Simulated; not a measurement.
# Br_i (12-fold void) (0) in a 28-atom cell of K2PtBr4 (P4/mmm), part 2 of 2

How does the lattice of K2PtBr4 (P4/mmm) respond to Br_i (12-fold void) at charge 0, and which states lie at the filling edge? The model is a cell of 28 host atoms with 1 Br put in.

Plane-wave PAW DFT, PBEsol; relaxation and single points of a defect supercell.

So far: Starting point; Relaxing the atoms, PBEsol.

### 3. Single point on the relaxed structure

Level of this step: plane-wave PAW DFT, PBEsol; single point of a neutral defect supercell on the structure relaxed with PBEsol.

The relaxed structure is kept and the sampling changed to a 2×2×2 shifted mesh. This run also reports how far each state near the gap is spread, and the spin density at the nuclei.

The sampling is now a 2×2×2 shifted mesh.

q0_M1.point/input.yaml reads:

```yaml
crystal:
  checkpoint: "../q0_M1.relax_smeared.run"
  host: checkpoint
basis:
  ecutwfc: 420
  xc_grid: 2
hamiltonian:
  xc: pbesol
kpoints:
  mp_grid: { grid: [2, 2, 2], shift: [0.5, 0.5, 0.5] }
magnetization:
  spin_polarized: true
  initial_magnetization: 1
  spin_locking: { lock_magnetization: hard }
scf:
  occupations: { method: fermi_dirac, width: 0.01 }
  max_iter: 60
output:
  forces: true
  eigenvalues: true
  charged_corrections:
    epsilon: [3.38, 3.38, 2.68]
    static_epsilon: [6.48, 6.48, 4.79]
    defect_position: [0.5, 0.0, 0.25]
  eigenstates: { localisation: true }
  populations: true
  efg: {}
  band_densities: [{ bands: [v1, v1] }, { bands: [c1, c1] }]
  write_density: true
  write_potential: true
  volumetric_format: npy
checkpoint:
  read: "../q0_M1.relax_smeared.run"
  write: "../q0_M1.point.run"
  compress: false
  write_wavefunctions: false
  write_every: 100000
```

The run is started by

```console
> dft run input.yaml --threads 2 --pin off --max-ram 3768MiB --backend cpu --events-out ev --progress --plain --runs-dir out
```

Numbers of over 12 decimals in the logs are rounded to 6 here.

What it wrote:

```text
[...]
crystal.checkpoint: the structure is that of <dir>, a `relax` run, at its step 9: its result, under pbesol at a charge of 0 e; 29 atoms read, 0 with a starting moment; crystal.structure_sha256 for this input is
Pt: output.efg is read without spin–orbit coupling, which moves field gradients at and beside such atoms by some per cent and up to a factor of two; PAW files take it under magnetization.noncollinear and magnetization.spin_orbit
[...]
Crystal: 29 atoms, lattice volume = 927.090 Å³
Basis set: ecut = 420 eV, 18161 PW (Γ), exchange–correlation on 144×144×120 points (8 copies of the dense FFT grid, shifted against one another)
Bands: 161, of which v1, the nominal top of the filled ones, is band 132 counted from 1 (131 counted from 0)
Symmetry: 1 space group operations
[...]
k-points: 4 of 8 (time reversal used)
[...]
Stability of the state it starts from, as read at its close in the collinear treatment: not read negative (Ritz values of 1 − χ₀K, real part plus size of imaginary part, from 0.96 to 1.0, by its mixing steps under no symmetry); [...]
Starting moments: Σ|m| = 1 μB on 29 of 29 sites; this step starts from the density that it was given
[...]
iter 1 solved again at ethr=3.26e-6 eV; its pass at ethr=3.10e-3 eV (dr2=8.56e-3 eV) is discarded
SCF iter   1: F=—  HF=-108214.163987 eV  |F-HF|=—  |Δ(HF+E_count)|=         —  Δρ=7.33e-4 (↑8.84e-5 ↓7.33e-4)  dr2=5.19e-3  dr2_m=1.08e-3  M=1.000 μB ∫|m|=1.067 μB  β_m=0.30  ethr=3.26e-6  ⟨swp⟩=9.6  Hψ=9847  notcnv=0  defer=7
[...]
spin=Collinear: Kerker preconditioning applied to the charge; magnetization (m = ρ↑ − ρ↓) channel mixes plain (no charge-response kernel on spin).
SCF iter   2: F=—  HF=-108214.163740 eV  |F-HF|=—  |Δ(HF+E_count)|=   2.47e-4  Δρ=5.16e-4 (↑6.73e-5 ↓5.16e-4)  dr2=2.67e-3  dr2_m=5.53e-4  M=1.000 μB ∫|m|=1.066 μB  β_m=0.65  ethr=1.97e-6  ⟨swp⟩=3.8  Hψ=1760  notcnv=0  defer=1
[...]
SCF iter  14: F=-108214.163820 eV  HF=-108214.163820 eV  |F-HF|=9.90e-10  |Δ(HF+E_count)|=   9.72e-9  Δρ=2.16e-7 (↑1.61e-7 ↓2.16e-7)  dr2=7.16e-9  dr2_m=4.59e-11  M=1.000 μB ∫|m|=1.065 μB  ethr=1.28e-11  ⟨swp⟩=8.1  Hψ=7152  notcnv=0
SCF 1 converged in 14 iterations: F = -108214.163820 eV  dr2 = 7.16e-9
[...]
WARN: The input density's exchange-correlation potential varies sharply where the density is thin. Do not read a vacuum level from v_tot or v_xc, or from such a field of the output density. [...]
SCF converged after 14 iterations
[...]
Magnetization: 1.0000 μB (132.0000 up, 131.0000 down)
Absolute magnetization: 1.0519 μB (∫|ρ↑−ρ↓|, with the PAW one-centre terms)
[...]
Per-site moments (μB) at R_I (Å): [(0.00075124, 1.378748), (0.000750347, 1.378658), (0.000753995, 1.378314), [... 26 left out ...]
Free energy (F): -108214.163820 eV
[...]
Internal energy: -108214.156533 eV  (E = F + TS)
E sigma→0 (E₀):  -108214.160177 eV
Entropy (-TS):   -0.007288 eV (-0.251 meV/atom)
Fermi energy:    3.507779 (↑ 4.360863, ↓ 3.507779) eV
[...]
--- Forces (eV/Å), atoms counted from 1 ---
  atom   1  K     -0.00526952     0.00010837    -0.00005732
  atom   2  K      0.00500021    -0.00006542    -0.00012996
  atom   3  K      0.00020069     0.00491142    -0.01008895
  atom   4  K      0.00013197    -0.00505998     0.01008686
  [... 4 atoms left out ...]
  atom   9  Br    -0.00704640    -0.00780315     0.00125549
  [... 2 atoms left out ...]
  atom  12  Br     0.00663210    -0.00693441     0.00098554
  [... 9 atoms left out ...]
  atom  22  Br     0.00576997     0.00660432    -0.00127616
  [... 3 atoms left out ...]
  atom  26  Br    -0.01427641     0.00452169    -0.00491034
  [... 1 atom left out ...]
  atom  28  Br    -0.00522907     0.00614909    -0.00104434
  atom  29  Br     0.00004992     0.00041595     0.00000606
  max |Σ_I F_I| component: 2.84e-7 eV/Å
--- PAW observables at the nuclei: V_zz in 10²¹ V/m², potentials from the cell's mean, atoms counted from 1 ---
  atom   1  K  V_zz =    +0.426383   η = 0.6750   by run symmetry: allowed
            electrostatic potential = -2064.547219 V   contact ρ = 34665.245452 e/Å³   contact ρ_s (e/Å³): all electrons +0.001182, valence +0.001463
  atom   2  K  V_zz =    +0.425485   η = 0.6715   by run symmetry: allowed
[...]
atom   3  K  V_zz =    +0.375612   η = 0.6383   by run symmetry: allowed
[...]
atom   4  K  V_zz =    +0.374480   η = 0.6367   by run symmetry: allowed
[...]
atom   9  Br V_zz =   +37.798940   η = 0.2991   by run symmetry: allowed
[...]
atom  12  Br V_zz =   +37.799731   η = 0.2993   by run symmetry: allowed
[...]
atom  22  Br V_zz =   +37.798829   η = 0.2989   by run symmetry: allowed
[...]
atom  26  Br V_zz =   +38.811637   η = 0.2140   by run symmetry: allowed
[...]
atom  28  Br V_zz =   +37.795335   η = 0.2993   by run symmetry: allowed
[...]
atom  29  Br V_zz =   +10.757411   η = 0.4913   by run symmetry: allowed
[...]
--- Band table (eV; the first three rows and the last of 8) ---
[...]
[... further k-points left out ...]
--- Löwdin populations: 29 sites ---
  site symbol       q [e]    m [muB]
     0      K      8.3214    -0.0002
     1      K      8.3214    -0.0002
     2      K      8.3203    -0.0002
     3      K      8.3203    -0.0002
  [... 4 atoms left out ...]
     8     Br      7.2841     0.0566
  [... 2 atoms left out ...]
    11     Br      7.2841     0.0566
  [... 9 atoms left out ...]
    21     Br      7.2842     0.0565
  [... 3 atoms left out ...]
    25     Br      7.2939     0.0408
  [... 1 atom left out ...]
    27     Br      7.2841     0.0566
    28     Br      7.5039     0.2125
  spilling = 0.004359 (of n_electrons = 263.000000)
--- Band densities, each state counted as filled ---
  window                                       electrons  max residual (eV)  cut levels
  bands: [v1, v1]                    1.000000 + 1.000000             9.0e-8           0
  bands: [c1, c1]                    1.000000 + 1.000000             1.7e-4           0
```

Elapsed: 4.5 min, on 2 threads of Arm Neoverse V1, shared host; peak memory 2.2 GiB; 8.7 min of CPU time.

Under PBEsol at a 2×2×2 shifted mesh the largest force component on this structure is 0.01 eV/Å.

From eigenstates.tsv, first k-point; energies on the run's zero. The participation number counts the atoms that a state is spread over, of 29; bands count from 0.

```csv
spin,band,energy (eV),occupation,participation,largest share on,share
down,125,3.148,1.00,10.6,Pt5,0.14
down,126,3.232,1.00,10.7,Pt5,0.13
down,127,3.291,1.00,10.6,Pt6,0.14
down,128,3.321,1.00,7.4,Br29,0.30
down,129,3.369,1.00,10.5,Pt5,0.13
down,130,3.511,0.41,11.4,Br29,0.16
down,131,3.544,0.03,9.8,Br29,0.22
down,132,5.355,0.00,16.0,Pt5,0.10
down,133,5.502,0.00,16.0,Pt5,0.10
down,134,5.878,0.00,15.6,Pt6,0.10
down,135,5.924,0.00,15.6,Pt5,0.10
up,126,3.122,1.00,10.8,Pt5,0.14
up,127,3.215,1.00,6.9,Br29,0.31
up,128,3.268,1.00,10.5,Pt6,0.13
up,129,3.343,1.00,10.9,Pt5,0.13
up,130,3.391,1.00,11.9,Br29,0.15
up,131,3.400,1.00,10.7,Br29,0.19
up,132,5.326,0.00,16.0,Pt5,0.10
up,133,5.470,0.00,16.0,Pt5,0.10
up,134,5.850,0.00,15.6,Pt6,0.10
up,135,5.896,0.00,15.6,Pt5,0.10
up,136,7.490,0.00,23.7,Pt5,0.07
```

Löwdin populations of the atoms near the centre, and their excess over far atoms of the same element, which can also hold differences between inequivalent host sites (the log counts sites from 0):

```csv
atom,distance from the centre (Å),electrons,excess
Br29,0.01,7.504,0.167
K2,3.39,8.321,-0.002
K1,3.39,8.321,-0.002
K3,3.44,8.320,-0.003
K4,3.44,8.320,-0.003
Br22,3.55,7.284,-0.053
Br28,3.55,7.284,-0.053
Br12,3.55,7.284,-0.053
```

The largest moments in the atoms' spheres: Br29 0.19, Pt20 0.09, Pt6 0.09, Pt19 0.09, Pt5 0.09, Br12 0.04 μB.

Isotropic hyperfine couplings from the contact spin densities (Fermi contact term with core polarisation, no dipolar part), the largest:

```csv
atom,isotope,distance from the centre (Å),contact spin density (e/Å³),A (MHz)
Pt19,195Pt,5.59,-0.219,-31.6
Pt20,195Pt,5.59,-0.218,-31.5
Pt5,195Pt,5.59,-0.218,-31.5
Pt6,195Pt,5.59,-0.218,-31.5
Br12,79Br,3.55,0.0704,11.7
Br28,79Br,3.55,0.0704,11.7
Br22,79Br,3.55,0.0701,11.7
Br9,79Br,3.55,0.0701,11.7
Br29,79Br,0.01,0.0450,7.5
Br14,79Br,3.63,0.0214,3.6
```

Spin density in the ac plane at fractional y = 0.000, through the centre, with atoms of Pt and Br within 0.45 Å of it.

Values in units of 1e-2 e/Å³, 13 rows by 16 columns, each cell a mean:
```
5.5 1.8 0.2 1.1 0.6 0.0 0.0 0.0 0.0 0.0 0.0 0.1 0.9 0.4 0.5 6.8
0.6 0.5 0.1 1.3 1.1 0.2 0.0 0.0 0.0 0.0 0.0 0.4 1.2 0.4 0.2 1.2
0.0 0.0 0.0 0.1 0.2 0.0 0.0 0.0 0.0 0.0 0.0 0.0 0.1 0.0 0.0 0.0
0.0 0.0 0.0 0.0 0.0 0.0 0.0 0.0 0.0 0.0 0.0 0.1 0.1 0.0 0.0 0.0
0.3 0.3 0.1 0.7 0.5 0.1 0.0 0.0 0.0 0.0 0.1 0.6 1.1 0.3 0.1 0.3
5.8 1.8 0.2 1.4 0.6 0.0 0.0 0.0 0.0 0.0 0.0 0.6 1.8 0.5 0.6 5.6
5.4 1.0 0.0 0.3 0.7 0.1 0.0 0.1 0.1 0.0 0.1 0.9 0.9 0.0 0.9 6.1
2.0 1.0 0.0 1.0 1.3 0.3 0.1 0.5 0.8 0.3 0.1 1.3 1.9 0.2 0.8 2.5
0.0 0.1 0.0 0.2 0.2 0.1 0.3 1.8 4.4 2.0 0.2 0.1 0.3 0.0 0.0 0.1
0.0 0.0 0.0 0.0 0.0 0.1 1.1 1.7 1.5 2.1 0.3 0.0 0.0 0.0 0.0 0.0
0.0 0.0 0.0 0.1 0.1 0.1 1.4 4.7 2.6 0.7 0.1 0.1 0.1 0.0 0.0 0.0
0.8 1.0 0.1 1.0 1.4 0.2 0.3 1.3 1.0 0.2 0.1 0.7 1.1 0.1 0.3 1.4
5.6 2.9 0.1 1.0 1.9 0.3 0.0 0.1 0.1 0.0 0.1 0.8 1.0 0.0 0.5 5.1
```
Columns run along a (10.3 Å), rows up along c (8.7 Å). Atoms in or near the plane, at fractional coordinates: Pt at (0.01, 0.99), Br at (0.77, 0.99), Br at (0.24, 0.98), Pt at (0.99, 0.51), Br at (0.76, 0.51), Br at (0.23, 0.51), Br at (0.50, 0.25).

Valence density in the ac plane at fractional y = 0.000, through the centre, with atoms of Pt and Br within 0.45 Å of it. It is the smooth field of the valence electrons, not physical close to the nuclei.

Ten steps, logarithmic in the rise over the least value, from '_' (0 e/Å³) to '@' (11 e/Å³), each cell a mean:
```
@@@@**====++----====::..____________..::====--==++====##@@
%%##++----==++++++==::________________::==++++++==----++##
++==--::::--======::..________________..--======--::::--++
::::......::::::::..____________________..::::::........::
....________......________________________......________..
__________________________________________________________
__________________________________________________________
......__..........______________________..........__......
==--::..::------::..__________________..::------::..::----
##**--::--==++++==--..______________..::==++++==------++##
@@%%++--==++====++--..______________..--==========--==##@@
@@%%**======::--====::______________..--==--::==++==++%%@@
@@%%++--==++====++--..______________..--==++==++==--==##@@
##**--::--========::..____........__..::--======--::--++##
==--::..::::----::........::--::::......::----::::..::--==
......__..........__....--======--::..............__......
____________________..::==++==++==--::____________________
____________________..--====::--++==::..__________________
____________________..::==++--==++==::____________________
....__________..____..::--==++++==--..______..__________..
--::........::::::......::--------::......::::::........::
**++--::::--====--::........::::....__..::--====--::::--++
%%##++----==++++==--::..____________..::==++++++==----++%%
@@@@**====++==--====::..____________..::====--==++====##@@
```
Columns run along a (10.3 Å), rows up along c (8.7 Å). Atoms in or near the plane, at fractional coordinates: Pt at (0.01, 0.99), Br at (0.77, 0.99), Br at (0.24, 0.98), Pt at (0.99, 0.51), Br at (0.76, 0.51), Br at (0.23, 0.51), Br at (0.50, 0.25).

Electrostatic potential energy in the ac plane at fractional y = 0.000, through the centre, with atoms of Pt and Br within 0.45 Å of it. With pseudopotentials it is smooth inside the atoms' cores, unlike the true potential.

Values in eV, 13 rows by 16 columns, each cell a mean:
```
-63 -22  -9 -60 -58  -5   8   9   9   9   5 -32 -66 -33  -4 -49
 -8   3   5  -7  -6   6   9   9   9   9   8   2  -9   1   6  -3
  9   9   9   8   8   9   9   9   9   9   9   8   8   9   9   9
  9   9   9   9   9   9   9   9   9   9   9   9   9   9   9   9
  1   7   6   1   4   8   9   9   9   9   8   4   0   6   7   2
-50  -9 -11 -55 -41   2   8   9   9   9   4 -35 -58 -18  -5 -46
-67 -18 -19 -68 -54   0   9   9   9   9   3 -46 -69 -27 -12 -63
-20   1   2 -15  -7   7   9   8   8   9   7  -4 -15   1   3 -17
  8   8   8   8   8   9   6 -17 -26   2   9   8   8   8   9   8
  9   9   9   9   9   9  -1 -59 -68 -16   8   9   9   9   9   9
  8   9   9   8   8   9   4 -30 -40  -2   9   9   8   9   9   9
-10   3   6  -2  -1   7   9   7   6   8   8   3  -5   3   6  -4
-64 -23  -8 -55 -53  -3   8   9   9   9   6 -29 -64 -31  -5 -50
```
Columns run along a (10.3 Å; values clipped at the 3rd and 97th percentile), rows up along c (8.7 Å). Atoms in or near the plane, at fractional coordinates: Pt at (0.01, 0.99), Br at (0.77, 0.99), Br at (0.24, 0.98), Pt at (0.99, 0.51), Br at (0.76, 0.51), Br at (0.23, 0.51), Br at (0.50, 0.25).

From the caveats of place-levels on the PBEsol run of this state at a 2×2×2 shifted mesh, each cut to its opening words:

- charge 0 (1 μB): its alignment with the host at atomic sites is doubtful: the cell is too small to show whether the defect's potential has decayed: take a larger one

### 4. What came out

```json
{
  "charge": "0",
  "total moment": "1.00 μB, locked in the input",
  "energy gained in the first finished relaxation of this state as set up": "0.22 eV, from the start as set up",
  "largest displacement from the places given at the start": "0.26 Å",
  "neighbours of Br29": "K 3.39, K 3.39, K 3.44, K 3.44, Br 3.55, Br 3.55, Br 3.55, Br 3.55 Å",
  "states at the filling edge": "filled in part",
  "largest moment in an atom's sphere": "0.19 μB on Br29"
}
```

In words: At charge 0 the cell relaxes by 0.22 eV from its start (a figure that depends in part on that start) in its first finished relaxation; after the last one (PBEsol) atoms stand up to 0.26 Å from the places given at the start. place-levels (PBEsol) holds charge 0 at 1 μB, and puts (+1/0) at 0.00 eV (with band filling) and (0/−1) at 0.27 eV above the valence top, with a gap of 1.43 eV. The energy fell by 0.217 eV from the randomly displaced start; against the sites as typed, K1 ends farthest off, by 0.26 Å, once the mean shift is taken out. Under PBEsol at a 2×2×2 shifted mesh, some levels at the filling edge are filled in part, under a smearing of 0.01 eV. Fixed occupations did not converge here, and a width of 0.01 eV did. Keep in mind: the images are only 8.7 Å apart; PBEsol makes the gap too small and tends to spread out bound carriers; spin–orbit coupling, which can matter with heavy atoms, is left out.

[Logs are printed without paths, hosts, clocks, repeated set-up lines and the standing remarks that a program may print on its own settings, such as how far it seeks lower states.]

[Hosts, paths, dates, database ids (printed as entryN), source tags and the programs' standing remarks are cut or masked in the printed files.]

[A defect's name tells the site on which it was built; relaxed atoms can leave that site.]

[For some hosts the program warned that the k-mesh of the response run may be too coarse for force constants and the static dielectric constant; such warnings are not shown here.]
